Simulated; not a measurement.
**As_S-Pd_Ga in Ga2S3 (Cc), charge +1**

One charge state (+1) of a complex in Ga2S3 (Cc), run in a cell of 40 host atoms with 1 S and 1 Ga taken out and 1 As and 1 Pd put in.

Calculated with an electronic-structure code; plane-wave PAW DFT, LDA; relaxation and single points of a defect supercell at fixed charge in a uniform background.

**1. Set-up**

The cell holds 40 atoms: 15 Ga, 1 Pd, 23 S and 1 As. Its edges and angles: a = 9.365 Å, b = 9.454 Å, c = 12.612 Å, α = 47.6°, β = 89.7°, γ = 84.2°. It derives from Ga2S3 (space group Cc). Nearest the centre at fractional (0.606, 0.337, 0.641): Pd16 at 1.08 Å, As36 at 1.12 Å, Ga7 at 2.67 Å, S32 at 2.84 Å, S24 at 2.89 Å, S28 at 2.92 Å, S20 at 3.41 Å, Ga2 at 3.52 Å. The cell carries charge +1.

Known beforehand: the electronic dielectric constant, principal values (6.44, 6.55, 6.71), and the static one, principal values (8.73, 9.36, 13.44), computed on the host (DFPT, LDA).

The cell's shortest repeat is 9.4 Å.

The run is spin-polarised, with the moment locked to 1 μB.

**2. Relaxing the atoms, LDA**

Each atom starts 0.08 Å or so off its site in a random direction. Forces are taken at the zone centre alone. The cell holds 1 electron fewer than the neutral one, with a uniform background that keeps it neutral on the whole. The electron count is odd, so at least one spin is unpaired; this run locks the moment at 1 μB.

File qp1_M1.relax/input.yaml:

```yaml
crystal:
  lattice:
    - [-3.55672039, 6.29346998, 5.95333938]
    - [7.37331524, 0.0, 5.91756461]
    - [10.93003563, 6.29346998, -0.03577476]
  atoms:
    - { symbol: Ga, position: [0.32585055, 0.05484746, 0.24248545] }
    - { symbol: Ga, position: [0.32585055, 0.05484746, 0.74248545] }
    - { symbol: Ga, position: [0.82585055, 0.55484746, 0.24248545] }
    - { symbol: Ga, position: [0.82585055, 0.55484746, 0.74248545] }
    - { symbol: Ga, position: [0.00751455, 0.87318346, 0.42414945] }
    - { symbol: Ga, position: [0.00751455, 0.87318346, 0.92414945] }
    - { symbol: Ga, position: [0.50751455, 0.37318346, 0.42414945] }
    - { symbol: Ga, position: [0.50751455, 0.37318346, 0.92414945] }
    - { symbol: Ga, position: [0.00622654, 0.36634124, 0.0899549] }
    - { symbol: Ga, position: [0.00622654, 0.36634124, 0.5899549] }
    - { symbol: Ga, position: [0.50622654, 0.86634124, 0.0899549] }
    - { symbol: Ga, position: [0.50622654, 0.86634124, 0.5899549] }
    - { symbol: Ga, position: [0.1600451, 0.71252269, 0.24377346] }
    - { symbol: Ga, position: [0.1600451, 0.71252269, 0.74377346] }
    - { symbol: Ga, position: [0.6600451, 0.21252269, 0.24377346] }
    - { symbol: Ga, position: [0.6600451, 0.21252269, 0.74377346] }
    - { symbol: S, position: [0.36668564, 0.12744269, 0.0318608] }
    - { symbol: S, position: [0.36668564, 0.12744269, 0.5318608] }
    - { symbol: S, position: [0.86668564, 0.62744269, 0.0318608] }
    - { symbol: S, position: [0.86668564, 0.62744269, 0.5318608] }
    - { symbol: S, position: [0.2181392, 0.77598912, 0.38331436] }
    - { symbol: S, position: [0.2181392, 0.77598912, 0.88331436] }
    - { symbol: S, position: [0.7181392, 0.27598912, 0.38331436] }
    - { symbol: S, position: [0.7181392, 0.27598912, 0.88331436] }
    - { symbol: S, position: [0.04362579, 0.44373242, 0.37583688] }
    - { symbol: S, position: [0.04362579, 0.44373242, 0.87583688] }
    - { symbol: S, position: [0.54362579, 0.94373242, 0.37583688] }
    - { symbol: S, position: [0.54362579, 0.94373242, 0.87583688] }
    - { symbol: S, position: [0.37416312, 0.61319509, 0.20637421] }
    - { symbol: S, position: [0.37416312, 0.61319509, 0.70637421] }
    - { symbol: S, position: [0.87416312, 0.11319509, 0.20637421] }
    - { symbol: S, position: [0.87416312, 0.11319509, 0.70637421] }
    - { symbol: S, position: [0.046614, 0.96963067, 0.03686751] }
    - { symbol: S, position: [0.046614, 0.96963067, 0.53686751] }
    - { symbol: S, position: [0.546614, 0.46963067, 0.03686751] }
    - { symbol: S, position: [0.546614, 0.46963067, 0.53686751] }
    - { symbol: S, position: [0.21313249, 0.30311219, 0.203386] }
    - { symbol: S, position: [0.21313249, 0.30311219, 0.703386] }
    - { symbol: S, position: [0.71313249, 0.80311219, 0.203386] }
    - { symbol: S, position: [0.71313249, 0.80311219, 0.703386] }
  supercell: [1, 1, 1]
  defects:
    - { substitution: { at: 35, symbol: As } }
    - { substitution: { at: 15, symbol: Pd } }
total_charge: 1
basis:
  ecutwfc: 420
  xc_grid: 2
hamiltonian:
  xc: lda
kpoints:
  mp_grid: { grid: [1, 1, 1] }
magnetization:
  spin_polarized: true
  initial_magnetization: 1
  spin_locking: { lock_magnetization: hard }
scf:
  occupations: { method: fixed }
  max_iter: 60
output:
  forces: true
  charged_corrections:
    epsilon: [[6.45, 0.0, -0.06], [0.0, 6.55, 0.0], [-0.06, 0.0, 6.7]]
    static_epsilon: [[9.5, 0.0, -1.74], [0.0, 9.36, 0.0], [-1.74, 0.0, 12.67]]
    defect_position: [0.605688, 0.336984, 0.640675]
relax:
  f_tol: 0.02
  max_steps: 80
  random_displacement: { amplitude: 0.08, seed: 5220 }
checkpoint:
  write: "../qp1_M1.relax.run"
  compress: false
  write_wavefunctions: true
  write_every: 100000
```

The run is started by

```
$ dft run input.yaml --threads 4 --pin off --max-ram 6594MiB --backend cpu --events-out ev --progress --plain --runs-dir out
```

Numbers of over 12 decimals in the logs are rounded to 6 here.

Log:

```text
[... repeated set-up lines and file paths are left out, and long positions are rounded to six places ...]
Engine: dft, aarch64-unknown-linux-gnu
Pseudopotentials: kind: paw
Pseudopotential: Ga, paw, valence charge 13, recommended cutoff 420 eV (normal), Ga.paw
Pseudopotential: Pd, paw, valence charge 18, recommended cutoff 420 eV (normal), Pd.paw
Pseudopotential: S, paw, valence charge 6, recommended cutoff 420 eV (normal), S.paw
Pseudopotential: As, paw, valence charge 15, recommended cutoff 420 eV (normal), As.paw
Functional definition: SPW92
  exchange = slater_x
  correlation = pw_c
Crystal: 40 atoms, lattice volume = 817.433 Å³
Basis set: ecut = 420 eV, 15993 PW (Γ), exchange–correlation on 128×128×180 points (8 copies of the dense FFT grid, shifted against one another)
Bands: 223, of which v1, the nominal top of the filled ones, is band 183 counted from 1 (182 counted from 0)
Symmetry: 1 space group operations
k-points: 1
Non-local potential: Ga, projectors of the file, l = 0: 2, l = 1: 2, l = 2: 3, l = 3: 1
Non-local potential: Pd, projectors of the file, l = 0: 2, l = 1: 2, l = 2: 2, l = 3: 1
Non-local potential: S, projectors of the file, l = 0: 2, l = 1: 2, l = 2: 2
Non-local potential: As, projectors of the file, l = 0: 2, l = 1: 2, l = 2: 3, l = 3: 1
PAW form: soft (Blöchl's): semilocal exchange-correlation on the pseudo side does not see the compensation charge
PAW frozen core: Ga, regenerated for the run's functional, and the local potential with it (the file was generated under x = pbe(κ = 0.804, μ = 0.219515), c = pbe(β = 0.066725))
PAW frozen core: Pd, regenerated for the run's functional, and the local potential with it (the file was generated under x = pbe(κ = 0.804, μ = 0.219515), c = pbe(β = 0.066725))
PAW frozen core: S, regenerated for the run's functional, and the local potential with it (the file was generated under x = pbe(κ = 0.804, μ = 0.219515), c = pbe(β = 0.066725))
PAW frozen core: As, regenerated for the run's functional, and the local potential with it (the file was generated under x = pbe(κ = 0.804, μ = 0.219515), c = pbe(β = 0.066725))
PAW one-centre angular grid: Ga, 590 points (default); XC on 64 Gauss nodes
PAW one-centre angular grid: Pd, 590 points (default); XC on 64 Gauss nodes
PAW one-centre angular grid: S, 110 points (default); XC on 64 Gauss nodes
PAW one-centre angular grid: As, 590 points (default); XC on 64 Gauss nodes
Initial density: superposition of atomic densities (chi_scale 0.1, normalization cell, long waves kept (reshape's long-wave potential 0.30 eV rms))
Starting moments: Σ|m| = 1 μB on 40 of 40 sites
Initial wavefunctions: pseudopotential atomic-orbital guess
Functional: x = slater, c = lda
SCF iter   1: F=—  HF=-87279.703350 eV  |F-HF|=—  |Δ(HF+E_count)|=         —  Δρ=7.07e-2 (↑7.03e-2 ↓7.07e-2)  dr2=4.44e2  dr2_m=3.16e-2  M=1.000 μB ∫|m|=1.038 μB  β_m=0.30  ethr=3.10e-3  ⟨swp⟩=4.0  Hψ=1336  notcnv=0  defer=68
preconditioner: auto → Resta (q_TF=auto, 2.385 Å⁻¹)  ε∞=4.1  [insulator: Δε(μ)=0.004 eV  Ē_g=13.796 eV  n_scr=196 (ndim 8)  ℏωp=24.2 eV  f_vac=0.000  ε∞_Penn≈4.1]
spin=Collinear: Resta preconditioning applied to the charge; magnetization (m = ρ↑ − ρ↓) channel mixes plain (no charge-response kernel on spin).
SCF iter   2: F=—  HF=-87265.156210 eV  |F-HF|=—  |Δ(HF+E_count)|=    1.45e1  Δρ=3.59e-2 (↑3.51e-2 ↓3.59e-2)  dr2=6.54e1  dr2_m=7.29e-2  M=1.000 μB ∫|m|=1.014 μB  β_m=0.26  ethr=3.10e-3  ⟨swp⟩=5.0  Hψ=1073  notcnv=0  defer=74
SCF iter   3: F=—  HF=-87254.827539 eV  |F-HF|=—  |Δ(HF+E_count)|=    1.03e1  Δρ=2.07e-2 (↑2.07e-2 ↓2.04e-2)  dr2=2.20e1  dr2_m=3.06e-2  M=1.000 μB ∫|m|=1.021 μB  β_m=0.63  ethr=3.10e-3  ⟨swp⟩=3.0  Hψ=863  notcnv=0  defer=76
SCF iter   4: F=—  HF=-87253.406980 eV  |F-HF|=—  |Δ(HF+E_count)|=    1.42e0  Δρ=2.17e-2 (↑1.67e-2 ↓2.17e-2)  dr2=2.36e1  dr2_m=1.30e-1  M=1.000 μB ∫|m|=1.187 μB  β_m=0.54  ethr=3.10e-3  ⟨swp⟩=4.0  Hψ=879  notcnv=0  defer=77
SCF iter   5: F=—  HF=-87251.227837 eV  |F-HF|=—  |Δ(HF+E_count)|=    2.18e0  Δρ=9.24e-3 (↑6.28e-3 ↓9.24e-3)  dr2=3.81e0  dr2_m=4.19e-2  M=1.000 μB ∫|m|=1.129 μB  β_m=0.67  ethr=3.10e-3  ⟨swp⟩=3.0  Hψ=503  notcnv=0  defer=72
SCF iter   6: F=—  HF=-87250.990736 eV  |F-HF|=—  |Δ(HF+E_count)|=   2.37e-1  Δρ=4.87e-3 (↑4.11e-3 ↓4.87e-3)  dr2=1.72e0  dr2_m=6.09e-3  M=1.000 μB ∫|m|=1.113 μB  β_m=0.66  ethr=1.04e-3  ⟨swp⟩=3.0  Hψ=385  notcnv=0  defer=73
SCF iter   7: F=—  HF=-87250.859556 eV  |F-HF|=—  |Δ(HF+E_count)|=   1.31e-1  Δρ=2.41e-3 (↑2.41e-3 ↓2.37e-3)  dr2=4.66e-1  dr2_m=2.27e-3  M=1.000 μB ∫|m|=1.095 μB  β_m=0.69  ethr=4.72e-4  ⟨swp⟩=3.0  Hψ=436  notcnv=0  defer=72
SCF iter   8: F=—  HF=-87250.821469 eV  |F-HF|=—  |Δ(HF+E_count)|=   3.81e-2  Δρ=1.39e-3 (↑1.39e-3 ↓1.25e-3)  dr2=1.42e-1  dr2_m=8.95e-4  M=1.000 μB ∫|m|=1.086 μB  β_m=0.75  ethr=1.28e-4  ⟨swp⟩=2.0  Hψ=387  notcnv=0  defer=73
SCF iter   9: F=—  HF=-87250.807121 eV  |F-HF|=—  |Δ(HF+E_count)|=   1.43e-2  Δρ=3.64e-4 (↑3.64e-4 ↓2.89e-4)  dr2=6.93e-3  dr2_m=1.35e-4  M=1.000 μB ∫|m|=1.079 μB  β_m=0.67  ethr=3.88e-5  ⟨swp⟩=3.0  Hψ=542  notcnv=0  defer=77
SCF iter  10: F=—  HF=-87250.806829 eV  |F-HF|=—  |Δ(HF+E_count)|=   2.92e-4  Δρ=9.18e-5 (↑9.18e-5 ↓6.48e-5)  dr2=2.46e-4  dr2_m=1.58e-5  M=1.000 μB ∫|m|=1.078 μB  β_m=0.64  ethr=1.90e-6  ⟨swp⟩=2.0  Hψ=758  notcnv=0  defer=77
SCF iter  11: F=—  HF=-87250.806776 eV  |F-HF|=—  |Δ(HF+E_count)|=   5.33e-5  Δρ=2.54e-5 (↑2.54e-5 ↓1.77e-5)  dr2=1.39e-5  dr2_m=1.18e-6  M=1.000 μB ∫|m|=1.078 μB  β_m=0.68  ethr=6.73e-8  ⟨swp⟩=2.0  Hψ=729  notcnv=0  defer=77
SCF iter  12: F=—  HF=-87250.806775 eV  |F-HF|=—  |Δ(HF+E_count)|=   9.94e-7  Δρ=8.26e-6 (↑7.79e-6 ↓8.26e-6)  dr2=2.23e-6  dr2_m=1.68e-7  M=1.000 μB ∫|m|=1.078 μB  β_m=0.72  ethr=2.74e-9  ⟨swp⟩=3.0  Hψ=1184  notcnv=0
SCF iter  13: F=-87250.806775 eV  HF=-87250.806775 eV  |F-HF|=1.95e-7  |Δ(HF+E_count)|=   1.27e-7  Δρ=2.95e-6 (↑2.64e-6 ↓2.95e-6)  dr2=3.11e-7  dr2_m=1.46e-8  M=1.000 μB ∫|m|=1.078 μB  ethr=6.10e-10  ⟨swp⟩=3.0  Hψ=1176  notcnv=0
SCF 1 converged in 13 iterations: F = -87250.806775 eV  dr2 = 3.11e-7
  greatest PAW one-centre occupation: 0.999 electrons in one spin orbital (limit 2), on the As atom at site 35 (counted from 0), in its partial waves of l = 2
relax step   1: F+E_penalty+E_count = -87250.80677461 eV  Δ(F+E_penalty+E_count) = +0.000e0 eV  max|allowed force component| = 1.973e0 eV/Å  Δτ_max = 0.0000 Å  (13 SCF iters, dr2 threshold 1.00e-5 eV, accepted)
[... the SCF cycles and remarks between the steps are left out from here to the last step ...]
[...]
relax step  15: F+E_penalty+E_count = -87252.98227159 eV  Δ(F+E_penalty+E_count) = -5.602e-9 eV  max|allowed force component| = 1.416e-2 eV/Å  Δτ_max = 0.0000 Å  (2 SCF iters, accepted)
NSCF: frozen V_eff on 1 k-points
the band table was solved once a step of the walk had ended and its energy, with any forces and stress, was formed, with the checks that follow a solve (1859 applications of the Hamiltonian). They found nothing against the state; [...]
SCF converged after 2 iterations
Magnetization: 1.0000 μB (183.0000 up, 182.0000 down)
Absolute magnetization: 1.0748 μB (∫|ρ↑−ρ↓|, with the PAW one-centre terms)
Spin contamination: 0.0009 ħ² per cell (⟨S²⟩ above its minimum at these occupations)
Per-site moments (μB) at R_I (Å): [(-2.176169023966318e-5, 0.903955), (0.000943364, 0.926949), (0.000242906, 0.903263), [... 37 left out ...]
Free energy (F): -87252.982272 eV
Harris-Foulkes:  -87252.982272 eV  (|F-HF|=3.29e-9)
Internal energy: -87252.982272 eV  (E = F + TS)
E sigma→0 (E₀):  -87252.982272 eV
Fermi energy:    6.426590 (↑ 6.426590, ↓ 6.245598) eV
--- Per-component energies (eV) ---
  E_band       = -1857.210854
  E_kinetic    = 4812.791270
  E_local      = -42555.040264  (includes V_loc(G=0)·N_el)
  E_nonlocal   = 6665.236784
  E_hartree    = 19441.450009
  E_xc         = -3477.335873
  E_vxc        = -3169.201886  (∫ρ·V_xc dr)
  E_paw        = -47182.865609  (= ΣΔE_a)
  E_vpaw       = -6493.894228  (= ΣTr[D̂ρ^β])
  E_aug_tail   = -0.001746  (compensation charges beyond the density's cutoff)
  E_ewald      = -24989.423549
  E_core_change = 32.206706  (= ΣΔE_core)
  E_smearing   = -0.000000  (= −TS)
  E_closure    = 0.000000  (closes the sum)
  E_deformation_potential = 12.894727  (in the stress; not in F)
  Σ components = -87252.982272   (vs F -87252.982272, Δ=0.00e0)
--- Forces (eV/Å), atoms counted from 1 ---
  atom   1  Ga     0.00126872    -0.00317969     0.00223706
  atom   2  Ga     0.00343131     0.00068826     0.00078924
  atom   3  Ga     0.00168422     0.00080719    -0.00356247
  atom   4  Ga    -0.00537601     0.00043442     0.00360220
  atom   5  Ga    -0.00183660     0.00196805     0.00283926
  atom   6  Ga    -0.00130718     0.00100909    -0.00354048
  atom   7  Ga     0.00336755     0.00245824    -0.00596417
  atom   8  Ga    -0.00233459    -0.00215983    -0.00062901
  atom   9  Ga    -0.00218052    -0.00114397     0.00351778
  atom  10  Ga    -0.00155927     0.00141971    -0.00042985
  atom  11  Ga     0.00610913     0.00293219    -0.00410192
  atom  12  Ga    -0.00005510    -0.00145415     0.00360067
  atom  13  Ga     0.00208282     0.00034273    -0.00130493
  atom  14  Ga     0.00171453     0.00470656     0.00296564
  atom  15  Ga     0.00019974    -0.00110853    -0.00134153
  atom  16  Pd     0.00148744     0.01415476    -0.00290341
  atom  17  S      0.00146976     0.00171986    -0.00059858
  atom  18  S      0.00336398     0.00078511     0.00517355
  atom  19  S     -0.00165738    -0.00005777     0.00380150
  atom  20  S      0.00421598    -0.00017307    -0.00162657
  atom  21  S      0.00166219     0.00300829    -0.00144847
  atom  22  S     -0.00186559    -0.00222734    -0.00402080
  atom  23  S     -0.00326902     0.00156931     0.00592736
  atom  24  S     -0.00166097    -0.00324853    -0.00136063
  atom  25  S     -0.00062344     0.00249982     0.00016664
  atom  26  S      0.00091725     0.00259999    -0.00075585
  atom  27  S     -0.00237997     0.00177300     0.00021189
  atom  28  S     -0.00379746    -0.00773639     0.00256048
  atom  29  S     -0.00058657    -0.00557041     0.00577743
  atom  30  S      0.00177470    -0.00154260    -0.00133740
  atom  31  S      0.00064257     0.00066150    -0.00113165
  atom  32  S      0.00296433    -0.00591529     0.00091690
  atom  33  S     -0.00427459     0.00264250    -0.00078293
  atom  34  S      0.00057699    -0.00259480    -0.00329252
  atom  35  S      0.00321470    -0.00058656    -0.00209693
  atom  36  As    -0.00534790    -0.00732417    -0.00157885
  atom  37  S     -0.00118325     0.00093160    -0.00148316
  atom  38  S     -0.00084255    -0.00143749     0.00118353
  atom  39  S     -0.00085000     0.00024677     0.00239458
  atom  40  S      0.00087251    -0.00191077    -0.00238395
  max |Σ_I F_I| component: 3.25e-5 eV/Å
--- Charged-cell corrections in eV (Makov–Payne, q = +1.000 e, ε = [[9.500, 0.000, -1.740], [0.000, 9.360, 0.000], [-1.740, 0.000, 12.670]]) ---
  F (periodic)     = -87252.982272  (uncorrected; the corrections below are reported, never added to it)
  E_corr1          = +0.210788  (monopole, q²α_M/2ε̄L, of the cell on which ε is isotropic)
  F Makov-Payne    = -87252.771484  (F + E_corr1; no measured alignment; for a localised charge, not one spread in a band: unchecked)
  no potential alignment in this run, which stands beside a crystal: run the host's input off dft write-host-input, and read the two finished runs by dft place-levels (neither reads a slab, a wire or a sheet, whose cell leaves a vacuum)
--- Band table (eV) ---
  k-point 0 ↑: bands = ["-78.3049", "-44.3106", "-44.1190", "-43.9087", [... 215 left out ...] "11.8438", "11.8953", "11.9911", "12.0242"]
  k-point 0 ↓: bands = ["-78.1444", "-44.1547", "-43.9812", "-43.7173", [... 215 left out ...] "11.8581", "11.9074", "12.0075", "12.0360"]
--- Relaxed structure (15 steps of the walk, 14 accepted, 0 SCFs on fresh bases) ---
  F+E_penalty+E_count = -87252.98227159 eV   max|allowed force component| = 1.416e-2 eV/Å
  atoms:
    - { symbol: Ga, position: [0.333916, 0.047677, 0.241765] }
    - { symbol: Ga, position: [0.334058, 0.021731, 0.743887] }
    - { symbol: Ga, position: [0.823281, 0.551893, 0.246272] }
    - { symbol: Ga, position: [0.823866, 0.563858, 0.742640] }
    - { symbol: Ga, position: [0.008747, 0.873852, 0.422829] }
    - { symbol: Ga, position: [0.001602, 0.881274, 0.921923] }
    - { symbol: Ga, position: [0.493537, 0.368328, 0.428231] }
    - { symbol: Ga, position: [0.509420, 0.371596, 0.929862] }
    - { symbol: Ga, position: [0.009091, 0.364978, 0.092180] }
    - { symbol: Ga, position: [0.020902, 0.374212, 0.584685] }
    - { symbol: Ga, position: [0.508771, 0.867993, 0.078160] }
    - { symbol: Ga, position: [0.506256, 0.865696, 0.587214] }
    - { symbol: Ga, position: [0.161072, 0.721429, 0.232001] }
    - { symbol: Ga, position: [0.149899, 0.716484, 0.744269] }
    - { symbol: Ga, position: [0.662280, 0.206276, 0.253864] }
    - { symbol: Pd, position: [0.654903, 0.202002, 0.750327] }
    - { symbol: S, position: [0.372020, 0.124946, 0.029950] }
    - { symbol: S, position: [0.356079, 0.122462, 0.522211] }
    - { symbol: S, position: [0.870530, 0.624232, 0.037144] }
    - { symbol: S, position: [0.876336, 0.622672, 0.536520] }
    - { symbol: S, position: [0.220588, 0.772041, 0.380190] }
    - { symbol: S, position: [0.209539, 0.769693, 0.888142] }
    - { symbol: S, position: [0.712096, 0.275378, 0.392719] }
    - { symbol: S, position: [0.711214, 0.298374, 0.866723] }
    - { symbol: S, position: [0.046664, 0.450521, 0.371309] }
    - { symbol: S, position: [0.039897, 0.447127, 0.875921] }
    - { symbol: S, position: [0.549385, 0.931110, 0.379502] }
    - { symbol: S, position: [0.548998, 0.928550, 0.868954] }
    - { symbol: S, position: [0.374580, 0.615367, 0.200833] }
    - { symbol: S, position: [0.369598, 0.615979, 0.717500] }
    - { symbol: S, position: [0.873847, 0.114439, 0.207304] }
    - { symbol: S, position: [0.883095, 0.133584, 0.702081] }
    - { symbol: S, position: [0.043794, 0.982669, 0.031012] }
    - { symbol: S, position: [0.047584, 0.974414, 0.532150] }
    - { symbol: S, position: [0.554767, 0.466820, 0.043142] }
    - { symbol: As, position: [0.461927, 0.437059, 0.588023] }
    - { symbol: S, position: [0.221370, 0.298023, 0.199827] }
    - { symbol: S, position: [0.248394, 0.290847, 0.699481] }
    - { symbol: S, position: [0.705017, 0.795323, 0.209846] }
    - { symbol: S, position: [0.710841, 0.816533, 0.697488] }
```

The job ended after 85 s (4 threads of Arm Neoverse V2, shared host; peak memory 1.4 GiB).

[end of part 1 of 3]

[Logs are printed without paths, hosts, clocks, repeated set-up lines and the standing remarks that a program may print on its own settings, such as how far it seeks lower states.]

[Hosts, paths, dates, database ids (printed as entryN), source tags and the programs' standing remarks are cut or masked in the printed files.]

[A defect's name tells the site on which it was built; relaxed atoms can leave that site.]

[For some hosts the program warned that the k-mesh of the response run may be too coarse for force constants and the static dielectric constant; such warnings are not shown here.]
